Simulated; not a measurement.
Records of electronic-structure calculations.

## Hf3Te2 (I4/mmm) as a reference phase

The structure is tetragonal, space group I4/mmm (No. 139). Conventional cell: a = 3.697 Å, b = 3.697 Å, c = 18.788 Å, α = 90.00°, β = 90.00°, γ = 90.00°. Hf has 4 Te at 2.93 Å and 4 Hf at 3.12 Å nearest. Nearest to Hf lie 2 Te at 3.03 Å and 8 Hf at 3.12 Å. Nearest to Te lie 5 Hf at 2.93 to 3.03 Å. Farther neighbours and most contacts between anions are not listed.

```yaml
method: plane-wave PAW DFT, r2SCAN; relaxation of a reference phase for chemical potentials; PAW set soft_1
program: unnamed code
settings: cutoff 500 eV, 15×15×15 k-mesh, smearing width 0.05 eV, PAW set soft 1
cost: 1 run, 4.6 min in all on 4 threads of Intel Xeon Platinum 8375C at 2.90GHz (Ice Lake), shared host (the runs of this entry)
formation_energy_from_hf_hcp_and_te_trigonal_tellurium: -0.698 eV/atom
volume_per_atom_start_and_end: 25.40 and 25.68 Å³
cell_vectors_at_the_end_lengths: 9.751, 9.751, 9.751 Å
```

The cell grew by 1.1 % in volume. From the first step to the last the energy fell by 0.005 eV, across changes of basis, and the largest move was 0.028 Å (Hf1 and 1 other atom alike).

[Logs are printed without paths, hosts, clocks, repeated set-up lines and the standing remarks that a program may print on its own settings, such as how far it seeks lower states.]

[Hosts, paths, dates, database ids (printed as entryN), source tags and the programs' standing remarks are cut or masked in the printed files.]
